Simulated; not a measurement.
## LaRhO3 (Pnma): the gap up the ladder of methods

What gap does each level of theory give for LaRhO3 (Pnma), and in what time?

Main program and level: unnamed code; density functionals, hybrids and G0W0, plane waves, PAW.

### Step 1. Set-up

The structure is orthorhombic, space group Pnma (No. 62). Conventional cell: a = 5.700 Å, b = 7.897 Å, c = 5.524 Å, α = 90.00°, β = 90.00°, γ = 90.00°. Nearest to La lie 8 O at 2.37 to 2.75 Å. Rh has 6 O at 2.04 to 2.07 Å nearest. Nearest to O lie 2 Rh at 2.05 to 2.07 Å and 3 La at 2.40 to 2.75 Å. Nearest to O lie 2 Rh at 2.04 Å and 2 La at 2.37 to 2.48 Å. Farther neighbours and most contacts between anions are not listed.

The cell and positions come from the Crystallography Open Database and are kept as given unless a step says otherwise. Spin-orbit coupling is left out unless a step names it. The default PAW set here is soft_2. Its files were made with PBE.

### Step 2. LDA on the 4×4×4 mesh

Levels along a band path and on the mesh show where this functional puts the band edges.

This step: DFT, LDA, plane waves, PAW.

File input.yaml:

```yaml
crystal:
  lattice:
    - [5.7005, 0.0, 0.0]
    - [0.0, 7.8968, 0.0]
    - [0.0, 0.0, 5.5242]
  atoms:
    - { symbol: La, position: [0.44296, 0.25, 0.51397] }
    - { symbol: La, position: [0.05704, 0.75, 0.01397] }
    - { symbol: La, position: [0.94296, 0.25, 0.98603] }
    - { symbol: La, position: [0.55704, 0.75, 0.48603] }
    - { symbol: Rh, position: [0.0, 0.0, 0.5] }
    - { symbol: Rh, position: [0.5, 0.0, 0.0] }
    - { symbol: Rh, position: [0.5, 0.5, 0.0] }
    - { symbol: Rh, position: [0.0, 0.5, 0.5] }
    - { symbol: O, position: [0.2022, 0.0475, 0.803] }
    - { symbol: O, position: [0.2978, 0.9525, 0.303] }
    - { symbol: O, position: [0.7022, 0.4525, 0.697] }
    - { symbol: O, position: [0.7978, 0.5475, 0.197] }
    - { symbol: O, position: [0.7978, 0.9525, 0.197] }
    - { symbol: O, position: [0.7022, 0.0475, 0.697] }
    - { symbol: O, position: [0.2978, 0.5475, 0.303] }
    - { symbol: O, position: [0.2022, 0.4525, 0.803] }
    - { symbol: O, position: [0.0204, 0.25, 0.4082] }
    - { symbol: O, position: [0.4796, 0.75, 0.9082] }
    - { symbol: O, position: [0.5204, 0.25, 0.0918] }
    - { symbol: O, position: [0.9796, 0.75, 0.5918] }
kpoints:
  mp_grid: { grid: [4, 4, 4] }
  band_path:
    path:
      - [[0.0, 0.0, 0.0], [0.5, 0.0, 0.0], [0.5, 0.5, 0.0], [0.0, 0.5, 0.0], [0.0, 0.0, 0.0], [0.0, 0.0, 0.5], [0.5, 0.0, 0.5], [0.5, 0.5, 0.5], [0.0, 0.5, 0.5], [0.0, 0.0, 0.5]]
      - [[0.5, 0.0, 0.0], [0.5, 0.0, 0.5]]
      - [[0.0, 0.5, 0.0], [0.0, 0.5, 0.5]]
      - [[0.5, 0.5, 0.0], [0.5, 0.5, 0.5]]
    npoints: 10
hamiltonian:
  xc: lda
scf:
  occupations: { method: fermi_dirac, width: 0.02 }
  n_extra_bands: 10
output:
  eigenvalues: true
```

Run with:

```bash
dft run input.yaml --threads 24 --pin off --max-ram 82944MiB --backend cuda --events-out ev --progress --plain --runs-dir out --devices 1 --max-vram 78GiB
```

Numbers of over 12 decimals in the logs are rounded to 6 here.

The program printed:

```text
scf.n_extra_bands = 10 over 92 filled bands (N_el = 184.0): the run solves 102 bands
GPUs: using 1 of 1 available (devices: 1).
Engine: dft, aarch64-unknown-linux-gnu
Pseudopotentials: kind: paw
Pseudopotential: La, paw, valence charge 11, recommended cutoff 420 eV (normal), La.paw
Pseudopotential: Rh, paw, valence charge 17, recommended cutoff 420 eV (normal), Rh.paw
Pseudopotential: O, paw, valence charge 6, recommended cutoff 420 eV (normal), O.paw
Functional definition: SPW92
  exchange = slater_x
  correlation = pw_c
concurrent solve slots: 14 of 24 are kept, ahead of what memory takes: no pass of the eigensolver takes more rounds on 14
device memory: the entry about to start is reckoned to put 12.9 GiB on a device that reports 179.5 GiB free (of which the cap on the GPU budget leaves the run 78.0 GiB)
GPU FFT provider: cuFFT
GPU libraries: cuBLAS 13.8.1, cuFFT 12.4.0, cuSOLVER 12.3.2
GPU matrix products: emulated (plane waves: as basis.precision tells), large ones in fixed point in workspaces of 1.00 GiB
Crystal: 20 atoms, lattice volume = 248.676 Å³
Basis set: ecut = 420 eV, 4875 PW (Γ)
Bands: 102, of which v1, the nominal top of the filled ones, is band 92 counted from 1 (91 counted from 0)
Symmetry: 8 space group operations
Space group: Pnma (ITA 62), of the structure as read, at distance tolerance 6.3e-5 Å
k-points: 27 of 64
Non-local potential: La, projectors of the file, l = 0: 3, l = 1: 2, l = 2: 2, l = 3: 3
Non-local potential: Rh, projectors of the file, l = 0: 3, l = 1: 2, l = 2: 2, l = 3: 1
Non-local potential: O, projectors of the file, l = 0: 2, l = 1: 2, l = 2: 1
PAW form: soft (Blöchl's): semilocal exchange-correlation on the pseudo side does not see the compensation charge
PAW frozen core: La, regenerated for the run's functional, and the local potential with it (the file was generated under x = pbe(κ = 0.804, μ = 0.219515), c = pbe(β = 0.066725))
PAW frozen core: Rh, regenerated for the run's functional, and the local potential with it (the file was generated under x = pbe(κ = 0.804, μ = 0.219515), c = pbe(β = 0.066725))
PAW frozen core: O, regenerated for the run's functional, and the local potential with it (the file was generated under x = pbe(κ = 0.804, μ = 0.219515), c = pbe(β = 0.066725))
PAW one-centre angular grid: La, 590 points (default); XC on 64 Gauss nodes
PAW one-centre angular grid: Rh, 590 points (default); XC on 64 Gauss nodes
PAW one-centre angular grid: O, 110 points (default); XC on 64 Gauss nodes
Initial density: superposition of atomic densities (neutral atoms: chi_scale 0, normalization atom), corrected by the library's trained network
Initial wavefunctions: pseudopotential atomic-orbital guess
GPU buffer pool allocated for 86400 grid points (all kernels)
GPU transforms: local potential and band sums: pruned to the plane-wave sphere, on 40×54×40
Functional: x = slater, c = lda
SCF iter   1: F=—  HF=-56096.531598 eV  |F-HF|=—  |Δ(HF+E_count)|=         —  Δρ=1.82e-2  dr2=7.16e-1  ethr=1.77e-3  ⟨swp⟩=6.7  Hψ=10413  notcnv=0
preconditioner: auto → Resta (q_TF=auto, 2.595 Å⁻¹)  ε∞=8.9  [insulator: Δε(μ)=0.559 eV  Ē_g=10.023 eV  σ=0.020 eV  W_gap=1.00  n_scr=66 (ndim 8)  ℏωp=28.3 eV  f_vac=0.000  D(μ)=0.00/eV (n_scr^D=0)  ε∞_Penn≈8.9]
SCF iter   2: F=—  HF=-56096.362062 eV  |F-HF|=—  |Δ(HF+E_count)|=   1.70e-1  Δρ=5.16e-3  dr2=3.19e-2  ethr=3.89e-4  ⟨swp⟩=3.6  Hψ=5100  notcnv=0  defer=96
SCF iter   3: F=—  HF=-56096.353926 eV  |F-HF|=—  |Δ(HF+E_count)|=   8.14e-3  Δρ=2.38e-3  dr2=6.34e-3  ethr=1.73e-5  ⟨swp⟩=2.6  Hψ=5284  notcnv=0  defer=96
SCF iter   4: F=—  HF=-56096.352195 eV  |F-HF|=—  |Δ(HF+E_count)|=   1.73e-3  Δρ=2.42e-4  dr2=1.37e-4  ethr=3.44e-6  ⟨swp⟩=2.5  Hψ=4698  notcnv=0  defer=96
SCF iter   5: F=—  HF=-56096.351861 eV  |F-HF|=—  |Δ(HF+E_count)|=   3.35e-4  Δρ=5.68e-5  dr2=9.17e-6  ethr=7.44e-8  ⟨swp⟩=2.6  Hψ=4662  notcnv=0  defer=96
SCF iter   6: F=—  HF=-56096.352252 eV  |F-HF|=—  |Δ(HF+E_count)|=   3.92e-4  Δρ=1.72e-5  dr2=5.99e-7  ethr=4.99e-9  ⟨swp⟩=2.1  Hψ=4221  notcnv=0  defer=96
SCF iter   7: F=-56096.352252 eV  HF=-56096.352252 eV  |F-HF|=4.66e-8  |Δ(HF+E_count)|=   8.02e-8  Δρ=4.89e-6  dr2=7.99e-8  ethr=5.43e-11  ⟨swp⟩=18.3  Hψ=11064  notcnv=0
SCF 1 converged in 7 iterations: F = -56096.352252 eV  dr2 = 7.99e-8
[...]
device memory: the entry about to start is reckoned to put 28.6 GiB on a device that reports 182.4 GiB free (of which the cap on the GPU budget leaves the run 78.0 GiB)
NSCF: frozen V_eff on 124 k-points, pencils in batches of 32, up to order 452
SCF converged after 7 iterations
Free energy (F): -56096.352252 eV
Harris-Foulkes:  -56096.352252 eV  (|F-HF|=4.66e-8)
Internal energy: -56096.352252 eV  (E = F + TS)
E sigma→0 (E₀):  -56096.352252 eV
Entropy (-TS):   -0.000000 eV (-0.000 meV/atom)
Fermi energy:    13.950270 eV
--- Per-component energies (eV) ---
  E_band       = -639.348709
  E_kinetic    = 5146.465232
  E_local      = -13767.541704  (includes V_loc(G=0)·N_el)
  E_nonlocal   = 2445.069893
  E_hartree    = 5081.835826
  E_xc         = -2304.693896
  E_vxc        = -2819.482978  (∫ρ·V_xc dr)
  E_paw        = -36598.102235  (= ΣΔE_a)
  E_vpaw       = -1807.582330  (= ΣTr[D̂ρ^β])
  E_aug_tail   = 0.034103  (compensation charges beyond the density's cutoff)
  E_ewald      = -16104.363323
  E_core_change = 4.943852  (= ΣΔE_core)
  E_smearing   = -0.000000  (= −TS)
  E_closure    = -0.000000  (closes the sum)
  Σ components = -56096.352252   (vs F -56096.352252, Δ=0.00e0)
--- Band table (eV; the first three rows and the last of 27) ---
  k-point 0: bands = [... 88 lower, 13.0774, 13.2335, 13.4773, 13.7052, 14.2386, 14.2729, 14.3867, 14.6968, ... 6 higher]
  k-point 1: bands = [... 88 lower, 13.1624, 13.3027, 13.4320, 13.5875, 14.3828, 14.4141, 14.4579, 14.6297, ... 6 higher]
  k-point 2: bands = [... 88 lower, 13.0316, 13.0316, 13.4723, 13.4723, 14.4782, 14.4782, 15.5350, 15.5350, ... 6 higher]
  k-point 26: bands = [... 88 lower, 13.3228, 13.3228, 13.3228, 13.3228, 14.4829, 14.4829, 14.4829, 14.4829, ... 6 higher]
```

Wall time 2.6 s (1 × NVIDIA GB200 (shared by 2 runs) with 24 threads of Arm Neoverse V2, shared host); peak memory 1.2 GiB; 10 s of CPU time.

The column dr2 measures how far the density is from self-consistency, as an energy; F and HF (Harris–Foulkes) agree once it is small.

This step gave:

```yaml
filled_bands: 92
gap: 0.5244 eV
valence_top_at: Γ
conduction_bottom_at: k = (0.000, 0.300, 0.000)
least_direct_gap: 0.5334 eV
```

Over mesh and path the gap is 0.524 eV, from k = Γ to k = (0.000, 0.300, 0.000). The least direct gap found is 0.533 eV, at k = Γ.

### Step 3. LDA+SOC on the 4×4×4 mesh

This run has two-component orbitals with spin-orbit coupling.

This step: DFT, LDA with spin-orbit coupling, plane waves, PAW.

input.yaml: that of step 2 with these lines changed.

```diff
@@ -30,7 +30,12 @@
     path:
-      - [[0.0, 0.0, 0.0], [0.5, 0.0, 0.0], [0.5, 0.5, 0.0], [0.0, 0.5, 0.0], [0.0, 0.0, 0.0], [0.0, 0.0, 0.5], [0.5, 0.0, 0.5], [0.5, 0.5, 0.5], [0.0, 0.5, 0.5], [0.0, 0.0, 0.5]]
-      - [[0.5, 0.0, 0.0], [0.5, 0.0, 0.5]]
-      - [[0.0, 0.5, 0.0], [0.0, 0.5, 0.5]]
-      - [[0.5, 0.5, 0.0], [0.5, 0.5, 0.5]]
-    npoints: 10
+      - [0.0, 0.0, 0.0]
+      - [0.5, 0.0, 0.0]
+      - [0.5, 0.5, 0.0]
+      - [0.0, 0.5, 0.0]
+      - [0.0, 0.0, 0.5]
+      - [0.5, 0.0, 0.5]
+      - [0.5, 0.5, 0.5]
+      - [0.0, 0.5, 0.5]
+      - [0.0, 0.3, 0.0]
+    npoints: 1
 hamiltonian:
@@ -39,3 +44,6 @@
   occupations: { method: fermi_dirac, width: 0.02 }
-  n_extra_bands: 10
+  n_extra_bands: 20
+magnetization:
+  noncollinear: true
+  spin_orbit: true
 output:
```

The program printed:

```text
[...]
GPUs: using 1 of 1 available (devices: 1).
[...]
non-collinear run that drives no moment, with spin-orbit: no starting moment large enough to seed its density (crystal.atoms[].spin), no starting occupations that ask for one, no magnetisation constraint and no magnetic field, so the semilocal B_xc is pinned to zero
[...]
Crystal: 20 atoms, lattice volume = 248.676 Å³
Basis set: ecut = 420 eV, 4875 PW (Γ)
Bands: 204, of which v1, the nominal top of the filled ones, is band 184 counted from 1 (183 counted from 0)
Symmetry: 8 space group operations + 8 with time reversal
[...]
k-points: 27 of 64
Projection manifold: j_resolved (fully-relativistic pseudo-atomic orbitals)
[...]
SCF iter   1: F=—  HF=-56144.668677 eV  |F-HF|=—  |Δ(HF+E_count)|=         —  Δρ=4.15e-1  dr2=7.87e2  dr2_m=0.00e0 (ungated)  ethr=3.10e-3  |M|=0.00e0 ∫|m|=0.00e0 μB  |m|>n=0.0e0 m-floor=0.0e0 τ_xc=0.0e0  β_m=0.30  ⟨swp⟩=4.0  Hψ=12211  notcnv=0
[...]
spin=Noncollinear: Kerker preconditioning applied to the charge; magnetization (m_x, m_y, m_z) channels mix plain (no charge-response kernel on spin).
SCF iter   2: F=—  HF=-56132.837175 eV  |F-HF|=—  |Δ(HF+E_count)|=    1.18e1  Δρ=1.32e-1  dr2=2.41e1  dr2_m=0.00e0 (ungated)  ethr=3.10e-3  |M|=0.00e0 ∫|m|=0.00e0 μB  |m|>n=0.0e0 m-floor=0.0e0 τ_xc=0.0e0  β_m=0.27  ⟨swp⟩=17.4  Hψ=31193  notcnv=0  defer=32
[...]
spin=Noncollinear: Resta preconditioning applied to the charge; magnetization (m_x, m_y, m_z) channels mix plain (no charge-response kernel on spin).
[...]
SCF 1 converged in 12 iterations: F = -56123.924119 eV  dr2 = 7.59e-8
[...]
SCF converged after 12 iterations
[...]
```

Run time: 5.5 s. Hardware: 1 × NVIDIA GB200 (shared by 2 runs) with 24 threads; peak memory 1.8 GiB; 48 s of CPU time.

Numbers from this step:

| Item | Value |
| --- | --- |
| gap | 0.5231 eV |
| valence top at | Γ |
| conduction bottom at | k = (0.000, 0.250, 0.000) |
| least direct gap | 0.5255 eV |

Over mesh and listed points the gap is 0.523 eV, from k = Γ to k = (0.000, 0.250, 0.000). The least direct gap found is 0.526 eV, at k = Γ. LDA+SOC against LDA: 0.523 − 0.524 = −0.001 eV. Mesh, set of files and cutoff are the same, but the conduction bottom lies at another k point, so this need not be the shift of one pair of states. The spin-orbit run sees mesh and listed points alone, so its gap is an upper bound: the coupling can move an edge off these points, and the change over the zone, its sign included where it is small, is not known.

### Step 4. HSE06 on the 4×2×4 mesh

HSE06 mixes in a quarter of exact exchange at short range.

This step: DFT, HSE06, plane waves, PAW.

input.yaml: that of step 3 with these lines changed.

```diff
@@ -27,3 +27,3 @@
 kpoints:
-  mp_grid: { grid: [4, 4, 4] }
+  mp_grid: { grid: [4, 2, 4] }
   band_path:
@@ -41,9 +41,6 @@
 hamiltonian:
-  xc: lda
+  xc: hse06
 scf:
-  occupations: { method: fermi_dirac, width: 0.02 }
-  n_extra_bands: 20
-magnetization:
-  noncollinear: true
-  spin_orbit: true
+  occupations: { method: fixed }
+  n_extra_bands: 10
 output:
```

The program printed:

```text
[...]
GPUs: using 1 of 1 available (devices: 1).
[...]
davidson cushion auto → on  (no smearing: the cushion is to keep the highest requested band from converging to the state above it; pin scf.eigensolver.cushion to override)
[...]
Crystal: 20 atoms, lattice volume = 248.676 Å³
Basis set: ecut = 420 eV, 4875 PW (Γ)
Bands: 102, of which v1, the nominal top of the filled ones, is band 92 counted from 1 (91 counted from 0)
Symmetry: 8 space group operations
[...]
SCF 1 stopped early in 6 iterations: F = -57433.710821 eV  dr2 = 1.40e-5
[...]
hybrid outer 1: dexx = +4.165e-1 eV, tail = 1.72e-3 eV
[...]
hybrid outer 2: dexx = +4.966e-4 eV, tail = 3.24e-6 eV, Δε = 1.79e-2 eV (about 8.50e-4 eV left of the loop's levels)
[...]
SCF 4 converged in 3 iterations: F = -57458.903123 eV  dr2 = 2.08e-8
[...]
E sigma→0 (E₀):  -57458.903123 eV
Fermi energy:    12.741641 eV
[...]
--- Band table (eV; the first three rows and the last of 18) ---
[...]
```

It took 26 s on 1 × NVIDIA GB200 (shared by 2 runs) with 24 threads; peak memory 2.7 GiB; 4.8 min of CPU time.

Numbers from this step:

```yaml
gap: 2.133 eV
valence_top_at: Γ
conduction_bottom_at: Γ
least_direct_gap: 2.133 eV
exact_exchange_fraction: 0.25
```

Over mesh and listed points the gap is 2.133 eV, direct, at k = Γ. HSE06 against LDA: 2.133 − 0.524 = +1.609 eV. The runs also differ in mesh (4×4×4 and 4×2×4), and the conduction bottom lies at another k point, so how much of this comes from the functional alone is not known.

### Step 5. PBE0 on the 4×2×4 mesh

PBE0 mixes in a quarter of exact exchange at all distances.

This step: DFT, PBE0, plane waves, PAW.

input.yaml: that of step 4 with these lines changed.

```diff
@@ -41,3 +41,3 @@
 hamiltonian:
-  xc: hse06
+  xc: pbe0
 scf:
```

The program printed:

```text
[...]
GPUs: using 1 of 1 available (devices: 1).
[...]
Crystal: 20 atoms, lattice volume = 248.676 Å³
Basis set: ecut = 420 eV, 4875 PW (Γ)
Bands: 102, of which v1, the nominal top of the filled ones, is band 92 counted from 1 (91 counted from 0)
Symmetry: 8 space group operations
[...]
k-points: 18 of 32
[...]
Frozen-core exchange: fock
[...]
hybrid outer 1: dexx = +6.653e-1 eV, tail = 2.58e-3 eV
[...]
SCF 4 converged in 4 iterations: F = -57453.517515 eV  dr2 = 4.64e-9
[...]
E sigma→0 (E₀):  -57453.517515 eV
Fermi energy:    12.338291 eV
[...]
--- Band table (eV; the first three rows and the last of 18) ---
[...]
```

The job ended after 31 s (1 × NVIDIA GB200 (shared by 2 runs) with 24 threads; peak memory 2.7 GiB; 5.4 min of CPU time).

This step gave:

| Quantity | Value |
| --- | --- |
| gap | 2.898 eV |
| valence top at | Γ |
| conduction bottom at | Γ |
| least direct gap | 2.898 eV |
| exact-exchange fraction | 0.25 |

Over mesh and listed points the gap is 2.898 eV, direct, at k = Γ. PBE0 against HSE06: 2.898 − 2.133 = +0.765 eV, with the same mesh, files and cutoff, and both edges at the same k points.

### Step 6. G0W0@LDA, 2×2×2 mesh, 935 empty bands, screening to 140 eV

G0W0 replaces the xc potential by a self-energy built once from the orbitals of the start. Levels are corrected in the window of bands that the input names, at points of the mesh.

This step: G0W0 on LDA, plane waves, PAW.

input.yaml: that of step 5 with these lines changed.

```diff
@@ -27,21 +27,12 @@
 kpoints:
-  mp_grid: { grid: [4, 2, 4] }
-  band_path:
-    path:
-      - [0.0, 0.0, 0.0]
-      - [0.5, 0.0, 0.0]
-      - [0.5, 0.5, 0.0]
-      - [0.0, 0.5, 0.0]
-      - [0.0, 0.0, 0.5]
-      - [0.5, 0.0, 0.5]
-      - [0.5, 0.5, 0.5]
-      - [0.0, 0.5, 0.5]
-      - [0.0, 0.3, 0.0]
-    npoints: 1
+  mp_grid: { grid: [2, 2, 2] }
 hamiltonian:
-  xc: pbe0
+  xc: lda
 scf:
   occupations: { method: fixed }
-  n_extra_bands: 10
-output:
-  eigenvalues: true
+gw:
+  n_empty_bands: 935
+  ecut_chi: 140.0
+  qp_bands: [v4, c4]
+  qp_kpoints: band_edges
+  screening: { model: contour_deformation }
```

The program printed:

```text
GPUs: using 1 of 1 available (devices: 1).
[...]
Crystal: 20 atoms, lattice volume = 248.676 Å³
Basis set: ecut = 420 eV, 4875 PW (Γ)
Bands: 112, of which v1, the nominal top of the filled ones, is band 92 counted from 1 (91 counted from 0)
Symmetry: 8 space group operations
[...]
k-points: 8
[...]
1    94     14.4903   -21.7691    -3.8426   -26.4332  0.6843    15.3573    15.3119  root
     1    95     15.5481   -20.6841    -4.8854   -26.4554  0.6375    16.3909    16.4340  root
[...]
7    93     14.5005   -21.3898    -4.1149   -26.3579  0.6787    15.3862    15.3537  root
     7    94     14.5005   -21.3898    -4.1149   -26.3579  0.6787    15.3862    15.3537  root
     7    95     14.5005   -21.3898    -4.1149   -26.3579  0.6787    15.3862    15.3537  root
     7    96     14.5005   -21.3898    -4.1149   -26.3579  0.6787    15.3862    15.3537  root
[key lines of the parts left out:]
SCF converged after 9 iterations
```

The job ended after 15 s (1 × NVIDIA GB200 (shared by 2 runs) with 24 threads; peak memory 3.2 GiB).

Numbers from this step:

| Quantity | Value |
| --- | --- |
| bands summed | 1027 |
| RPA ε∞ on this mesh (eigenvalues) | 7.465, 7.989, 8.518 |
| plane waves in the screening matrix | 943 |
| G0W0 gap over the corrected points | 1.117 eV |
| k of the valence top | 0, 0, 0 |
| k of the conduction bottom | 0, 0, 0 |
| starting gap on the mesh | 0.5396 eV |
| Z at the valence top | 0.6814 |
| Z at the conduction bottom | 0.6784 |
| least direct G0W0 gap over the corrected points | 1.117 eV |

Over all 8 irreducible mesh points the G0W0 gap is 1.117 eV, direct, at k = Γ. The LDA gap of this run on the mesh is 0.540 eV. The two states that bound the G0W0 gap lie that far apart at the start, so the correction of the gap is 1.117 − 0.540 = +0.577 eV.

[end of part 1 of 2]

[Paths, hosts, dates, memory and timing lines, banners, echoed tables and standing remarks are left out of the program output.]

[Logs are printed without paths, hosts, clocks, repeated set-up lines and the standing remarks that a program may print on its own settings, such as how far it seeks lower states.]

[Runs of the session that timed out or met a known fault of the program may be left out.]

[Cells called generated may have been cut or substituted from an entry of the Crystallography Open Database or the Materials Project.]

[Hosts, paths, dates, database ids (printed as entryN), source tags and the programs' standing remarks are cut or masked in the printed files.]

[Where an RPA ε∞ is given, it is that of the G0W0 mesh and is not shown converged in it. Names of k-points follow the symmetry that the program found, which can be lower than the space group named. Band edges on a path are those of the sampled points; other points can move an edge, and change direct to indirect where valleys lie close.]

[Hybrid gaps are those of their k-mesh and are not shown converged in it.]
